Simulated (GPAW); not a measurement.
# Bands by layer and vacuum level of monolayer CdCl2, part 2 of 2

How far below the vacuum do the levels of monolayer CdCl2 lie, and where along the normal do they sit? Spin–orbit coupling is left out of the bands unless a step names it.

GPAW 26.7.0; DFT, PBEsol, PAW datasets of GPAW, plane waves, scalar-relativistic.

So far, gap on the k-mesh (eV): step 2 (the crystal that the slab is cut from) 2.91.

## 5. Before relaxation

The unrelaxed cell shows how much of the result comes from relaxation.

run.py reads:

```python
import json
import numpy as np
from ase import Atoms
from ase.parallel import paropen
from gpaw import GPAW, PW, FermiDirac, Mixer, MixerDif, setup_paths

setup_paths.insert(0, '.')
atoms = Atoms(['Cl', 'Cd', 'Cl'],
              cell=[[4.077076, 0.0, 0.0], [0.0, 4.077076, 0.0], [0.0, 0.0, 17.874857]],
              scaled_positions=[[0.5, 0.0, 0.580416], [0.5, 0.5, 0.5], [0.0, 0.5, 0.419584]],
              pbc=(True, True, True))
params = dict(mode=PW(420),
              xc='PBEsol',
              kpts={'size': (6, 6, 1), 'gamma': True},
              occupations=FermiDirac(0.02),
              nbands=-8,
              maxiter=200,
              txt='gs.txt',
              mixer=Mixer(0.05, 8, 80))
atoms.calc = calc = GPAW(**params)
atoms.get_potential_energy()
ef = calc.get_fermi_level()
nk, ns = len(calc.get_ibz_k_points()), calc.get_number_of_spins()
out = dict(free=atoms.get_potential_energy(force_consistent=True), ef=ef, nel=calc.get_number_of_electrons(), cell=atoms.cell[:], frac=atoms.get_scaled_positions(wrap=False),
           eig=[[calc.get_eigenvalues(k, s) for k in range(nk)] for s in range(ns)], forces=atoms.get_forces(apply_constraint=False))
out['v'] = calc.get_electrostatic_potential().mean(axis=(0, 1))
out['site_potential'] = calc.get_atomic_electrostatic_potentials()
dos = calc.dos(shift_fermi_level=False)
e = ef + np.arange(-30, 12, 0.05)
out['e'], out['dos'] = e - ef, dos.raw_dos(e, width=0.12)
kpts = [[0.5, 0.5, 0.0], [0.475, 0.475, 0.0], [0.45, 0.45, 0.0], [0.425, 0.425, 0.0], ..., [0.5, 0.464286, 0.0]]  # list cut here
bands = calc.fixed_density(kpts=kpts, symmetry='off', txt='bands.txt', convergence={'bands': -2})
out['band_e'] = [[bands.get_eigenvalues(k, s) for k in range(len(kpts))] for s in range(ns)]
bands.write('bands.gpw', mode='all')
with paropen('out.json', 'w') as f:
    json.dump(out, f, default=lambda a: a.tolist())
```

Command:

```console
gpaw-setup -f PBEsol Cl > setup.log
gpaw-setup -f PBEsol Cd > setup.log
OMP_NUM_THREADS=1 mpirun -n 4 gpaw python run.py > run.log
```

Run time: 47 s. Hardware: 4 MPI ranks of Arm Neoverse V1, shared host; 3.1 min of CPU time.

This step gave:

- free energy: -8.187 eV
- Fermi energy: -3.599 eV
- gap on the k-mesh: 3.620 eV
- ionisation potential, upper face: 7.931 eV
- upper vacuum level less the lowest empty level (Kohn–Sham affinity): 4.311 eV
- ionisation potential, lower face: 7.931 eV

A(k,E), total over k along the path and E. Zero: valence-band maximum.

Values in eV⁻¹, 12 rows by 16 columns, each cell a mean:
```
1.89 0.75 0.13 0.07 0.63 0.83 0.39 0.68 0.86 0.26 0.06 0.05 0.06 0.13 0.73 1.89
0.48 0.77 0.88 0.55 0.06 0.14 0.57 0.30 0.06 0.06 0.09 0.14 0.62 0.88 0.78 0.48
0.02 0.03 0.04 0.36 0.85 0.53 0.12 0.27 0.84 0.86 0.82 0.76 0.28 0.04 0.03 0.02
0.02 0.02 0.02 0.02 0.05 0.41 0.81 0.68 0.11 0.04 0.03 0.03 0.02 0.02 0.02 0.02
0.02 0.02 0.02 0.02 0.03 0.03 0.04 0.04 0.03 0.03 0.02 0.02 0.02 0.02 0.02 0.02
0.03 0.04 0.04 0.05 0.06 0.07 0.08 0.08 0.07 0.06 0.06 0.05 0.05 0.04 0.04 0.03
0.21 0.33 0.79 1.45 2.15 2.48 2.57 2.54 2.30 1.84 1.49 1.29 1.16 0.77 0.32 0.21
3.39 3.31 2.85 2.37 2.15 1.95 1.99 1.94 1.97 2.06 2.19 2.39 2.67 3.09 3.33 3.41
0.91 0.91 0.93 0.88 0.98 0.95 0.95 0.94 0.99 0.80 0.86 0.85 0.79 0.71 0.92 0.91
0.89 0.88 0.89 0.75 0.20 0.08 0.07 0.08 0.20 0.78 0.87 0.89 0.87 0.87 0.88 0.89
0.11 0.08 0.06 0.04 0.03 0.03 0.03 0.03 0.03 0.04 0.06 0.07 0.07 0.07 0.08 0.11
0.29 0.27 0.22 0.11 0.09 0.11 0.11 0.11 0.10 0.13 0.18 0.23 0.24 0.25 0.28 0.29
```
Columns: k along the path (Å⁻¹) from 0 to 2.63; rows upwards: E (eV) from -5.68 to 6.98.

Peaks of A(k,E) at the labelled points: for each region the eleven nearest the zero at most, each over 6 % of that point's highest, and the highest may be left out; weight and spread sum the levels within three half widths or 0.3 eV, so near peaks share levels. Peaks of the spectral function, the first 40 of 54 rows:

```csv
point,weight on,E (eV),A (1/eV),weight near the peak,rms spread of levels (eV)
M,total,-3.36,4.013,1,0
M,total,-1.66,4.164,1,0
M,total,-1.08,8.423,3,0.128
M,total,-0.82,5.21,4,0.198
M,total,-0.62,4.798,2,0.099
M,total,5.98,4.024,1,0
M,total,6.9,7.96,2,0
M,top,-3.36,1.041,0.259,0
M,top,-1.66,1.561,0.38,0
M,top,-1.08,2.285,0.899,0.133
M,top,-0.82,1.871,1.292,0.199
M,top,-0.62,1.844,0.764,0.099
M,top,5.98,0.9,0.223,0
M,top,6.9,1.94,0.487,0
M,middle,-3.36,1.121,0.279,0
M,middle,-1.66,0.299,0.063,0
M,middle,-1.08,2.174,0.632,0.095
M,middle,-0.82,0.572,0.679,0.143
M,middle,-0.64,0.31,0.14,0.094
M,middle,5.98,1.693,0.423,0
M,middle,6.9,2.398,0.602,0
Γ,total,-2.14,4.023,1,0
Γ,total,-1,8.076,2,0
Γ,total,-0.24,4.789,3,0.119
Γ,total,0,8.383,3,0.119
Γ,total,3.62,3.996,1,0
Γ,total,5.9,3.977,1,0
Γ,top,-2.14,1.05,0.26,0
Γ,top,-1,2.822,0.699,0
Γ,top,-0.24,1.482,1.082,0.112
Γ,top,0,3.272,1.082,0.112
Γ,top,3.62,0.883,0.221,0
Γ,top,5.9,1.321,0.333,0
Γ,middle,-2.14,1.206,0.302,0
Γ,middle,-1,0.957,0.236,0
Γ,middle,-0.26,0.762,0.287,0.122
Γ,middle,0,0.5,0.287,0.122
Γ,middle,3.62,1.213,0.304,0
Γ,middle,5.9,0.507,0.128,0
X,total,-3.2,4.01,1,0
```

From the valence-band maximum. Planar mean, electrostatic potential against z:

z (Å), planar mean, electrostatic potential (eV) and a bar from the least value:
```
      0.0       7.93 ##############################
      0.5       7.93 ##############################
      1.0       7.93 ##############################
      1.5       7.93 ##############################
      2.0       7.93 ##############################
      2.5       7.93 ##############################
      3.0       7.93 ##############################
      3.5       7.93 ##############################
      4.0       7.93 ##############################
      4.5       7.93 ##############################
      5.0       7.93 ##############################
      5.5       7.90 ##############################
      6.0       7.76 ##############################
      6.5       6.97 ############################
      7.0       2.92 ###################
      7.5      -5.30 
      8.0       0.37 #############
      8.5      -1.40 #########
      9.0      -5.44 
      9.5       0.01 ############
     10.0      -1.03 ##########
     10.5      -4.20 ###
     11.0       4.57 ######################
     11.5       7.31 #############################
     12.0       7.82 ##############################
     12.5       7.91 ##############################
     13.0       7.93 ##############################
     13.5       7.93 ##############################
     14.0       7.93 ##############################
     14.5       7.93 ##############################
     15.0       7.93 ##############################
     15.5       7.93 ##############################
     16.0       7.93 ##############################
     16.5       7.93 ##############################
     17.0       7.93 ##############################
     17.5       7.93 ##############################
```

The DOS has structure finer than the step of the table below, so its rows give means over 0.5 eV, whole bins alone (the curve runs from -14.4 to 7.92 eV). Peaks (eV: height): -12.88: 14.4, -5.98: 21.6, -2.88: 3.30, -1.58: 5.97, -0.58: 8.91.

The DOS by E, zero at the valence-band maximum; means over each step:

| E (eV) | DOS (states/eV/cell) |
| --- | --- |
| -14.0 | 0 |
| -13.5 | 0.0580 |
| -13.0 | 7.44 |
| -12.5 | 0.504 |
| -12.0 | 0 |
| -11.5 | 0 |
| -11.0 | 0 |
| -10.5 | 0 |
| -10.0 | 0 |
| -9.5 | 0 |
| -9.0 | 0 |
| -8.5 | 0 |
| -8.0 | 0 |
| -7.5 | 0 |
| -7.0 | 3.9e-4 |
| -6.5 | 5.06 |
| -6.0 | 14.5 |
| -5.5 | 0.394 |
| -5.0 | 0 |
| -4.5 | 0 |
| -4.0 | 0 |
| -3.5 | 0.451 |
| -3.0 | 2.34 |
| -2.5 | 0.937 |
| -2.0 | 0.549 |
| -1.5 | 4.00 |
| -1.0 | 4.56 |
| -0.5 | 7.60 |
| 0.0 | 3.56 |
| 0.5 | 0.00423 |
| 1.0 | 0 |
| 1.5 | 0 |
| 2.0 | 0 |
| 2.5 | 0 |
| 3.0 | 3.0e-5 |
| 3.5 | 0.105 |
| 4.0 | 0.504 |
| 4.5 | 0.998 |
| 5.0 | 1.31 |
| 5.5 | 0.700 |
| 6.0 | 0.527 |
| 6.5 | 0.463 |
| 7.0 | 1.55 |
| 7.5 | 3.49 |

Levels are drawn here with a half width of 0.08 eV, so heights of A(k,E) don't compare between steps with other widths.

Side by side:

| quantity | this run | base run | difference |
| --- | --- | --- | --- |
| ionisation potential, upper face (eV) | 7.9314 | 7.8463 | 0.0851 |
| upper vacuum level less the lowest empty level (Kohn–Sham affinity) (eV) | 4.3114 | 4.1922 | 0.119 |
| gap on the k-mesh (eV) | 3.6200 | 3.6541 | -0.0341 |

The two runs differ clearly in the upper vacuum level less the lowest empty level (Kohn–Sham affinity): 4.31 eV against 4.19 eV.

## 6. Outcome

| Quantity | Value |
| --- | --- |
| ionisation potential | 7.85 eV |
| electron affinity (Kohn–Sham) | 4.19 eV |

The valence top of monolayer CdCl2 lies 7.85 eV below the vacuum and the lowest empty level 4.19 eV. The gap on the path is direct at Γ. The scalar-relativistic gap is 0.75 eV wider than in the crystal as given, the usual direction, since the bands that disperse along the stacking narrow in few sheets; relaxation of the sheet may add to it. With the starting cell and positions, the ionisation potential moves from 7.85 to 7.93 eV. The structure comes from a computed Materials Project entry, not from a measurement. Spin–orbit coupling is left out, which matters for the heavy atoms here. The affinity uses the Kohn–Sham gap, which is too small, so the true affinity is lower and the true ionisation potential usually higher.

[Logs are printed without paths, hosts, clocks, repeated set-up lines and the standing remarks that a program may print on its own settings, such as how far it seeks lower states.]

[Hosts, paths, dates, database ids (printed as entryN), source tags and the programs' standing remarks are cut or masked in the printed files.]

[Maps of the electrostatic potential energy from the unnamed code leave out the sawtooth potential of an applied field or a dipole correction, so their vacuum need not be flat; work functions include it.]
